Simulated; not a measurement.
# Magnetic state of CuSO4 (Chalcocyanite) from several starts

Wanted: the moments of CuSO4 (Chalcocyanite) and the energy of each order that was tried.

Program: an electronic-structure code. Level of theory: PBEsol with U = 6 eV on Cu d; plane-wave spin-polarised DFT, collinear, default PAW files, self-consistent single point. Results are calculated unless marked as measured.

### Step 1. Starting point

Symmetry: Pnma, No. 62, orthorhombic system. Conventional cell: a = 8.409 Å, b = 6.709 Å, c = 4.833 Å, α = 90.00°, β = 90.00°, γ = 90.00°. Nearest to Cu lie 6 O at 1.92 to 2.37 Å. Nearest to S lie 4 O at 1.45 to 1.52 Å. Nearest to O lie 1 S at 1.45 Å and 2 Cu at 2.37 Å. Nearest to O lie 1 S at 1.52 Å and 2 Cu at 2.05 Å. Nearest to O lie 1 S at 1.47 Å and 1 Cu at 1.92 Å. Farther neighbours and most contacts between anions are not listed.

### Step 2. Order 1, typed as ferro ++++

The first start has every moment pointing the same way.

input.yaml

```yaml
crystal:
  lattice:
    - [8.409, 0.0, 0.0]
    - [0.0, 6.709, 0.0]
    - [0.0, 0.0, 4.833]
  atoms:
    - { symbol: Cu, position: [0.0, 0.0, 0.0], spin: 1.0 }
    - { symbol: Cu, position: [0.5, 0.0, 0.5], spin: 1.0 }
    - { symbol: Cu, position: [0.5, 0.5, 0.5], spin: 1.0 }
    - { symbol: Cu, position: [0.0, 0.5, 0.0], spin: 1.0 }
    - { symbol: S, position: [0.18363, 0.25, 0.44979] }
    - { symbol: S, position: [0.31637, 0.75, 0.94979] }
    - { symbol: S, position: [0.68363, 0.25, 0.05021] }
    - { symbol: S, position: [0.81637, 0.75, 0.55021] }
    - { symbol: O, position: [0.1293, 0.25, 0.7353] }
    - { symbol: O, position: [0.3707, 0.75, 0.2353] }
    - { symbol: O, position: [0.6293, 0.25, 0.7647] }
    - { symbol: O, position: [0.8707, 0.75, 0.2647] }
    - { symbol: O, position: [0.3646, 0.25, 0.4385] }
    - { symbol: O, position: [0.1354, 0.75, 0.9385] }
    - { symbol: O, position: [0.8646, 0.25, 0.0615] }
    - { symbol: O, position: [0.6354, 0.75, 0.5615] }
    - { symbol: O, position: [0.1328, 0.0674, 0.3083] }
    - { symbol: O, position: [0.3672, 0.9326, 0.8083] }
    - { symbol: O, position: [0.6328, 0.4326, 0.1917] }
    - { symbol: O, position: [0.8672, 0.5674, 0.6917] }
    - { symbol: O, position: [0.8672, 0.9326, 0.6917] }
    - { symbol: O, position: [0.6328, 0.0674, 0.1917] }
    - { symbol: O, position: [0.3672, 0.5674, 0.8083] }
    - { symbol: O, position: [0.1328, 0.4326, 0.3083] }
magnetization:
  spin_polarized: true
kpoints:
  mp_grid: { grid: [4, 4, 6] }
hamiltonian:
  xc: pbesol
  hubbard:
    sites: [{ species: Cu, l: d, u_eff: 6.0 }]
    projectors: ortho-atomic
scf:
  occupations: { method: fermi_dirac, width: 0.1 }
checkpoint:
  write: ground.run
  compress: false
  write_wavefunctions: false
  write_every: 100000
```

Started as:

```
$ dft run input.yaml --threads 32 --pin off --max-ram 92160MiB --backend cuda --events-out ev --progress --plain --runs-dir out --max-vram 78GiB
```

Numbers of over 12 decimals in the logs are rounded to 6 here.

Log:

```text
Engine: dft, aarch64-unknown-linux-gnu
Pseudopotentials: kind: paw
Pseudopotential: Cu, paw, valence charge 19, recommended cutoff 420 eV (normal), Cu.paw
Pseudopotential: S, paw, valence charge 6, recommended cutoff 420 eV (normal), S.paw
Pseudopotential: O, paw, valence charge 6, recommended cutoff 420 eV (normal), O.paw
Functional definition: PBEsol
  exchange = pbesol_x
  correlation = pbesol_c
concurrent solve slots: 24 of 32 are kept, ahead of what memory takes: no pass of the eigensolver takes more rounds on 24
[...]
Crystal: 24 atoms, lattice volume = 272.658 Å³
Basis set: ecut = 420 eV, 5315 PW (Γ)
Bands: 124, of which v1, the nominal top of the filled ones, is band 98 counted from 1 (97 counted from 0)
Symmetry: 8 space group operations
Space group: Pnma (ITA 62), of the structure as read, at distance tolerance 6.5e-5 Å
Magnetic group: BNS 62.441 (UNI 539), of the structure as read, at distance tolerance 6.5e-5 Å
k-points: 36 of 96
Non-local potential: Cu, projectors of the file, l = 0: 3, l = 1: 2, l = 2: 3, l = 3: 1
Non-local potential: S, projectors of the file, l = 0: 2, l = 1: 2, l = 2: 2
Non-local potential: O, projectors of the file, l = 0: 2, l = 1: 2, l = 2: 1
PAW form: soft (Blöchl's): semilocal exchange-correlation on the pseudo side does not see the compensation charge
PAW frozen core: Cu, regenerated for the run's functional, and the local potential with it (the file was generated under x = pbe(κ = 0.804, μ = 0.219515), c = pbe(β = 0.066725))
PAW frozen core: S, regenerated for the run's functional, and the local potential with it (the file was generated under x = pbe(κ = 0.804, μ = 0.219515), c = pbe(β = 0.066725))
PAW frozen core: O, regenerated for the run's functional, and the local potential with it (the file was generated under x = pbe(κ = 0.804, μ = 0.219515), c = pbe(β = 0.066725))
PAW one-centre angular grid: Cu, 590 points (default); XC on 64 Gauss nodes
PAW one-centre angular grid: S, 110 points (default); XC on 64 Gauss nodes
PAW one-centre angular grid: O, 110 points (default); XC on 64 Gauss nodes
Initial density: superposition of atomic densities (chi_scale 0.1, normalization cell, long waves kept (reshape's long-wave potential 0.09 eV rms))
Starting moments: Σ|m| = 4 μB on 4 of 24 sites
Initial wavefunctions: pseudopotential atomic-orbital guess
[...]
Functional: x = pbesol(κ = 0.804, μ = 0.123457), c = pbesol(β = 0.046)
SCF iter   1: F=—  HF=-38866.897993 eV  |F-HF|=—  |Δ(HF+E_count)|=         —  Δρ=1.33e-1 (↑4.49e-2 ↓1.33e-1)  dr2=7.44e1  dr2_m=8.37e0  M=0.544 μB ∫|m|=0.611 μB  β_m=0.30  ethr=3.10e-3  ⟨swp⟩=5.8  Hψ=38513  notcnv=0  defer=294
preconditioner: auto → Kerker (q_TF=auto, 2.582 Å⁻¹)  [metal: Δε(μ)=0.003 eV  Ē_g=16.990 eV  σ=0.100 eV  W_gap=0.01  n_scr=72 (ndim 8)  ℏωp=28.8 eV  f_vac=0.094  D(μ)=20.48/eV (n_scr^D=222)]
spin=Collinear: Kerker preconditioning applied to the charge; magnetization (m = ρ↑ − ρ↓) channel mixes plain (no charge-response kernel on spin).
SCF iter   2: F=—  HF=-38853.679548 eV  |F-HF|=—  |Δ(HF+E_count)|=    1.32e1  Δρ=6.52e-2 (↑3.69e-2 ↓6.52e-2)  dr2=2.37e1  dr2_m=3.27e0  M=0.926 μB ∫|m|=0.995 μB  β_m=0.30  ethr=3.10e-3  ⟨swp⟩=3.0  Hψ=18050  notcnv=0  defer=1418
[...]
SCF iter  11: F=—  HF=-38850.126703 eV  |F-HF|=—  |Δ(HF+E_count)|=   1.54e-1  Δρ=4.30e-3 (↑2.15e-3 ↓4.30e-3)  dr2=8.30e-2  dr2_m=3.07e-3  M=3.981 μB ∫|m|=4.164 μB  β_m=0.30  ethr=1.18e-5  ⟨swp⟩=2.0  Hψ=15321  notcnv=0  defer=1406
Mixer restart at iter 11: flushing history
spin-set hold released at iteration 11 (site moments contracting): the magnetisation degrees of freedom join the quasi-Newton model from the next iteration; the mixer history was flushed
SCF iter  12: F=—  HF=-38850.259917 eV  |F-HF|=—  |Δ(HF+E_count)|=   1.33e-1  Δρ=5.15e-3 (↑1.17e-3 ↓5.15e-3)  dr2=9.26e-2  dr2_m=1.12e-2  M=3.990 μB ∫|m|=4.179 μB  β_m=0.42  ethr=1.18e-5  ⟨swp⟩=2.0  Hψ=15582  notcnv=0  defer=1406
[...]
SCF iter  23: F=-38850.452122 eV  HF=-38850.452122 eV  |F-HF|=8.11e-8  |Δ(HF+E_count)|=   9.12e-8  Δρ=2.23e-6 (↑1.57e-6 ↓2.23e-6)  dr2=6.03e-8  dr2_m=1.28e-9  M=3.998 μB ∫|m|=4.181 μB  ethr=5.10e-11  ⟨swp⟩=1.9  Hψ=28381  notcnv=0
SCF 1 converged in 23 iterations: F = -38850.452122 eV  dr2 = 6.03e-8
  greatest PAW one-centre occupation: 1.000 electrons in one spin orbital (limit 2), on the Cu atom at site 3 (counted from 0), in its partial waves of l = 0
concurrent solve slots: 28 of 32 are kept, ahead of what memory takes: no pass of the eigensolver takes more rounds on 28
[...]
Symmetry: 4 space group operations
k-points: 42 of 96
[...]
Starting moments: Σ|m| = 4 μB on 4 of 24 sites; this step starts from the density that it was given
[...]
iter 1 solved again at ethr=3.07e-11 eV; its pass at ethr=5.10e-7 eV (dr2=6.03e-8 eV) is discarded
SCF iter   1: F=—  HF=-38850.452122 eV  |F-HF|=—  |Δ(HF+E_count)|=         —  Δρ=2.22e-6 (↑1.57e-6 ↓2.22e-6)  dr2=6.03e-8  dr2_m=1.28e-9  M=3.998 μB ∫|m|=4.181 μB  ethr=3.07e-11  ⟨swp⟩=1.0  Hψ=47673  notcnv=0
preconditioner: auto → Resta (q_TF=auto, 2.582 Å⁻¹)  ε∞=4.3  [insulator: Δε(μ)=1.163 eV  Ē_g=15.781 eV  σ=0.100 eV  W_gap=0.99  n_scr=72 (ndim 8)  ℏωp=28.8 eV  f_vac=0.131  D(μ)=0.03/eV (n_scr^D=0)  ε∞_Penn≈4.3]
spin=Collinear: Resta preconditioning applied to the charge; magnetization (m = ρ↑ − ρ↓) channel mixes plain (no charge-response kernel on spin).
SCF iter   2: F=—  HF=-38850.434776 eV  |F-HF|=—  |Δ(HF+E_count)|=   1.73e-2  Δρ=2.48e-3 (↑7.32e-4 ↓2.48e-3)  dr2=1.74e-2  dr2_m=2.37e-3  M=3.998 μB ∫|m|=4.174 μB  ethr=5.10e-7  ⟨swp⟩=1.0  Hψ=42149  notcnv=0
SCF iter   3: F=—  HF=-38850.452095 eV  |F-HF|=—  |Δ(HF+E_count)|=   1.73e-2  Δρ=3.38e-4 (↑1.70e-4 ↓3.38e-4)  dr2=4.09e-4  dr2_m=3.52e-5  M=3.998 μB ∫|m|=4.181 μB  ethr=5.10e-7  ⟨swp⟩=1.0  Hψ=28990  notcnv=0
SCF iter   4: F=—  HF=-38850.452119 eV  |F-HF|=—  |Δ(HF+E_count)|=   2.36e-5  Δρ=4.64e-5 (↑1.74e-5 ↓4.64e-5)  dr2=7.51e-6  dr2_m=8.72e-7  M=3.998 μB ∫|m|=4.181 μB  ethr=3.33e-7  ⟨swp⟩=1.0  Hψ=21206  notcnv=0
an SCF along what the orbitals of the run's state read of its open shells (or to have them read: on a GPU, or by another smearing), with 4 of the crystal's symmetry operations given up (42 k-points in place of 36), reached no lower state that the run goes on to. This is no proof of a minimum
SCF converged after 23 iterations
Magnetization: 3.9982 μB (99.9991 up, 96.0009 down)
Absolute magnetization: 4.1261 μB (∫|ρ↑−ρ↓|, with the PAW one-centre terms)
Spin contamination: 0.0037 ħ² per cell (⟨S²⟩ above its minimum at these occupations)
Per-site moments (μB) at R_I (Å): [(0.722193, 0.790416), (0.722193, 0.790416), (0.722193, 0.790416), (0.722193, 0.790416), (0.0040201, 0.599583), (0.0040201, 0.599583), (0.0040201, 0.599583), (0.0040201, 0.599583), (0.016664, 0.599583), (0.016664, 0.599583), (0.016664, 0.599583), (0.016664, 0.599583), (0.086688, 0.628136), (0.086688, 0.628136), (0.086688, 0.628136), (0.086688, 0 [...]
Free energy (F): -38850.452122 eV
Harris-Foulkes:  -38850.452122 eV  (|F-HF|=8.11e-8)
Internal energy: -38850.449614 eV  (E = F + TS)
E sigma→0 (E₀):  -38850.450868 eV
Entropy (-TS):   -0.002508 eV (-0.104 meV/atom)
Fermi energy:    5.863186 eV
--- Per-component energies (eV) ---
  E_band       = -2706.742984
  E_kinetic    = 4476.022990
  E_local      = -30222.561344  (includes V_loc(G=0)·N_el)
  E_nonlocal   = 2448.411575
  E_hartree    = 12689.437972
  E_xc         = -1899.781612
  E_vxc        = -2299.078342  (∫ρ·V_xc dr)
  E_hubbard    = 3.063396  (on-site DFT+U / exact-exchange correction)
  E_vhub       = -105.037088  (the Hubbard potential's part of the band-sum identity)
  E_paw        = -11282.187174  (= ΣΔE_a)
  E_vpaw       = -2383.394507  (= ΣTr[D̂ρ^β])
  E_aug_tail   = 0.040603  (compensation charges beyond the density's cutoff)
  E_ewald      = -15064.533233
  E_core_change = 1.637213  (= ΣΔE_core)
  E_smearing   = -0.002508  (= −TS)
  E_closure    = -0.000000  (closes the sum)
  Σ components = -38850.452122   (vs F -38850.452122, Δ=0.00e0)
Occupation matrices written to <dir>
```

Elapsed: 12 s, on 1 × NVIDIA GB200 with 32 threads of Arm Neoverse V2, shared host; peak memory 4 GiB; 2.6 min of CPU time.

Site moment by atom:

| atom | site moment (μB) |
| --- | --- |
| Cu1 | 0.722 |
| Cu2 | 0.722 |
| Cu3 | 0.722 |
| Cu4 | 0.722 |
| S5 | 0.004 |
| S6 | 0.004 |
| S7 | 0.004 |
| S8 | 0.004 |
| O9 | 0.017 |
| O10 | 0.017 |
| O11 | 0.017 |
| O12 | 0.017 |
| O13 | 0.087 |
| O14 | 0.087 |
| O15 | 0.087 |
| O16 | 0.087 |
| O17 | 0.046 |
| O18 | 0.046 |
| O19 | 0.046 |
| O20 | 0.046 |
| O21 | 0.046 |
| O22 | 0.046 |
| O23 | 0.046 |
| O24 | 0.046 |

The run ends ferromagnetic, with moments up to 0.722 μB.

### Step 3. Start 2: antiferro +−+−

Now an order with opposed moments, at the same cutoff and smearing.

To compare like with like, the orbital state of the lowest run so far is carried over.

input.yaml: that of step 2 with these lines changed.

```diff
@@ -7,5 +7,5 @@
     - { symbol: Cu, position: [0.0, 0.0, 0.0], spin: 1.0 }
-    - { symbol: Cu, position: [0.5, 0.0, 0.5], spin: 1.0 }
+    - { symbol: Cu, position: [0.5, 0.0, 0.5], spin: -1.0 }
     - { symbol: Cu, position: [0.5, 0.5, 0.5], spin: 1.0 }
-    - { symbol: Cu, position: [0.0, 0.5, 0.0], spin: 1.0 }
+    - { symbol: Cu, position: [0.0, 0.5, 0.0], spin: -1.0 }
     - { symbol: S, position: [0.18363, 0.25, 0.44979] }
@@ -37,3 +37,64 @@
   hubbard:
-    sites: [{ species: Cu, l: d, u_eff: 6.0 }]
+    occupation_matrices:
+      a0_more:
+        matrix:
+          - [0.9957, 0.0022, 0.0006, -0.0009, -0.0008]
+          - [0.0022, 0.9918, -0.002, 0.0017, -0.0001]
+          - [0.0006, -0.002, 0.9954, -0.0001, -0.0007]
+          - [-0.0009, 0.0017, -0.0001, 0.9966, -0.0012]
+          - [-0.0008, -0.0001, -0.0007, -0.0012, 0.9952]
+      a0_less:
+        matrix:
+          - [0.8428, 0.1877, 0.0696, -0.0882, -0.1868]
+          - [0.1877, 0.7669, -0.0861, 0.1074, 0.2249]
+          - [0.0696, -0.0861, 0.964, 0.0393, 0.0826]
+          - [-0.0882, 0.1074, 0.0393, 0.9466, -0.1071]
+          - [-0.1868, 0.2249, 0.0826, -0.1071, 0.7688]
+      a1_more:
+        matrix:
+          - [0.9957, -0.0022, -0.0006, -0.0009, -0.0008]
+          - [-0.0022, 0.9918, -0.002, -0.0017, 0.0001]
+          - [-0.0006, -0.002, 0.9954, 0.0001, 0.0007]
+          - [-0.0009, -0.0017, 0.0001, 0.9966, -0.0012]
+          - [-0.0008, 0.0001, 0.0007, -0.0012, 0.9952]
+      a1_less:
+        matrix:
+          - [0.8428, -0.1877, -0.0696, -0.0882, -0.1868]
+          - [-0.1877, 0.7669, -0.0861, -0.1074, -0.2249]
+          - [-0.0696, -0.0861, 0.964, -0.0393, -0.0826]
+          - [-0.0882, -0.1074, -0.0393, 0.9466, -0.1071]
+          - [-0.1868, -0.2249, -0.0826, -0.1071, 0.7688]
+      a2_more:
+        matrix:
+          - [0.9957, -0.0022, 0.0006, -0.0009, 0.0008]
+          - [-0.0022, 0.9918, 0.002, -0.0017, -0.0001]
+          - [0.0006, 0.002, 0.9954, -0.0001, 0.0007]
+          - [-0.0009, -0.0017, -0.0001, 0.9966, 0.0012]
+          - [0.0008, -0.0001, 0.0007, 0.0012, 0.9952]
+      a2_less:
+        matrix:
+          - [0.8428, -0.1877, 0.0696, -0.0882, 0.1868]
+          - [-0.1877, 0.7669, 0.0861, -0.1074, 0.2249]
+          - [0.0696, 0.0861, 0.964, 0.0393, -0.0826]
+          - [-0.0882, -0.1074, 0.0393, 0.9466, 0.1071]
+          - [0.1868, 0.2249, -0.0826, 0.1071, 0.7688]
+      a3_more:
+        matrix:
+          - [0.9957, 0.0022, -0.0006, -0.0009, 0.0008]
+          - [0.0022, 0.9918, 0.002, 0.0017, 0.0001]
+          - [-0.0006, 0.002, 0.9954, 0.0001, -0.0007]
+          - [-0.0009, 0.0017, 0.0001, 0.9966, 0.0012]
+          - [0.0008, 0.0001, -0.0007, 0.0012, 0.9952]
+      a3_less:
+        matrix:
+          - [0.8428, 0.1877, -0.0696, -0.0882, 0.1868]
+          - [0.1877, 0.7669, 0.0861, 0.1074, -0.2249]
+          - [-0.0696, 0.0861, 0.964, -0.0393, 0.0826]
+          - [-0.0882, 0.1074, -0.0393, 0.9466, 0.1071]
+          - [0.1868, -0.2249, 0.0826, 0.1071, 0.7688]
+    sites:
+      - { site: 0, l: d, u_eff: 6.0, starting_ns: [{ spin: up, occupation_matrix: a0_more }, { spin: down, occupation_matrix: a0_less }] }
+      - { site: 1, l: d, u_eff: 6.0, starting_ns: [{ spin: up, occupation_matrix: a1_less }, { spin: down, occupation_matrix: a1_more }] }
+      - { site: 2, l: d, u_eff: 6.0, starting_ns: [{ spin: up, occupation_matrix: a2_more }, { spin: down, occupation_matrix: a2_less }] }
+      - { site: 3, l: d, u_eff: 6.0, starting_ns: [{ spin: up, occupation_matrix: a3_less }, { spin: down, occupation_matrix: a3_more }] }
     projectors: ortho-atomic
@@ -41,2 +102,3 @@
   occupations: { method: fermi_dirac, width: 0.1 }
+  lower_state_search: "off"
 checkpoint:
```

Log:

```text
[...]
device memory: the entry about to start is reckoned to put 19.3 GiB on a device that reports 167.8 GiB free (of which the cap on the GPU budget leaves the run 78.0 GiB)
GPU FFT provider: cuFFT
GPU libraries: cuBLAS 13.8.1, cuFFT 12.4.0, cuSOLVER 12.3.2
GPU matrix products: emulated (plane waves: as basis.precision tells), large ones in fixed point in workspaces of 1.00 GiB
Crystal: 24 atoms, lattice volume = 272.658 Å³
Basis set: ecut = 420 eV, 5315 PW (Γ)
Bands: 124, of which v1, the nominal top of the filled ones, is band 98 counted from 1 (97 counted from 0)
Symmetry: 4 space group operations
[...]
k-points: 42 of 96
[...]
Starting moments: Σ|m| = 4 μB on 4 of 24 sites
Starting magnetic order: altermagnet, d-wave, planar spin-momentum locking; spin-degenerate planes through Γ normal to [0 0 1], [0 1 0] of the run's lattice
[...]
GPU buffer pool allocated for 97200 grid points (all kernels)
GPU transforms: local potential and band sums: pruned to the plane-wave sphere, on 60×45×36
[...]
SCF iter   1: F=—  HF=-38862.483525 eV  |F-HF|=—  |Δ(HF+E_count)|=         —  Δρ=8.79e-2 (↑8.79e-2 ↓8.79e-2)  dr2=6.19e1  dr2_m=5.79e0  M=-0.000 μB ∫|m|=1.539 μB  β_m=0.30  ethr=3.10e-3  ⟨swp⟩=5.0  Hψ=40604  notcnv=0  defer=1554
[...]
SCF iter  16: F=-38850.495576 eV  HF=-38850.495576 eV  |F-HF|=1.20e-7  |Δ(HF+E_count)|=   3.32e-7  Δρ=2.28e-6 (↑2.22e-6 ↓2.28e-6)  dr2=3.69e-8  dr2_m=4.07e-9  M=-0.000 μB ∫|m|=3.831 μB  ethr=5.10e-11  ⟨swp⟩=1.0  Hψ=27760  notcnv=0
SCF 1 converged in 16 iterations: F = -38850.495576 eV  dr2 = 3.69e-8
[...]
SCF converged after 16 iterations
Magnetization: -0.0000 μB (98.0000 up, 98.0000 down)
Absolute magnetization: 3.7869 μB (∫|ρ↑−ρ↓|, with the PAW one-centre terms)
[...]
Per-site moments (μB) at R_I (Å): [(0.708957, 0.790416), (-0.708959, 0.790416), (0.708957, 0.790416), (-0.708959, 0.790416), (3.405134611447581e-9, 0.599583), (3.4051346258709033e-9, 0.599583), (3.4051346489547473e-9, 0.599583), (3.4051345918937893e-9, 0.599583), (1.4651050685625384e-7, 0.599583), (1.4651050677416105e-7, 0.599583), (1.4651050675977028e-7, 0.599583), (1.4651050683934516e-7, 0.599583), (2.9889408571769 [...]
Free energy (F): -38850.495576 eV
[...]
Internal energy: -38850.493940 eV  (E = F + TS)
E sigma→0 (E₀):  -38850.494758 eV
Entropy (-TS):   -0.001636 eV (-0.068 meV/atom)
Fermi energy:    5.872276 eV
[...]
--- Specified on-site occupations, and those of the state reported ---
  electrons in the specified blocks: 37.0552 specified, 37.0876 found
  site 2 (l=d) ↓: largest change of an orbital's occupation 0.0134; electrons 4.2891 specified, 4.2990 found; spectral distance 0.0087
[...]
site 1 (l=d) ↑: largest change of an orbital's occupation 0.0134; electrons 4.2891 specified, 4.2990 found; spectral distance 0.0087
[...]
Occupation matrices written to <dir>
```

It took 3.9 s on 1 × NVIDIA GB200 with 32 threads; peak memory 1.5 GiB.

Site moment by atom:

| atom | site moment (μB) |
| --- | --- |
| Cu1 | 0.709 |
| Cu2 | -0.709 |
| Cu3 | 0.709 |
| Cu4 | -0.709 |
| S5 | 0.000 |
| S6 | 0.000 |
| S7 | 0.000 |
| S8 | 0.000 |
| O9 | 0.000 |
| O10 | 0.000 |
| O11 | 0.000 |
| O12 | 0.000 |
| O13 | 0.000 |
| O14 | 0.000 |
| O15 | 0.000 |
| O16 | 0.000 |
| O17 | 0.044 |
| O18 | -0.044 |
| O19 | 0.044 |
| O20 | -0.044 |
| O21 | 0.044 |
| O22 | -0.044 |
| O23 | 0.044 |
| O24 | -0.044 |

The run ends antiferromagnetic, with moments up to 0.709 μB, 1.81 meV an atom below the first run in free energy.

(Continued in part 2 of 3.)

[Logs and program files are shortened in this print: banners, set-up blocks, solver, clock and traceback lines can be left out without a mark of their own.]

[Logs are printed without paths, hosts, clocks, repeated set-up lines and the standing remarks that a program may print on its own settings, such as how far it seeks lower states.]

[Hosts, paths, dates, database ids (printed as entryN), source tags and the programs' standing remarks are cut or masked in the printed files.]

[Where a cell is said to come from a database of computed structures, the database is the Materials Project.]
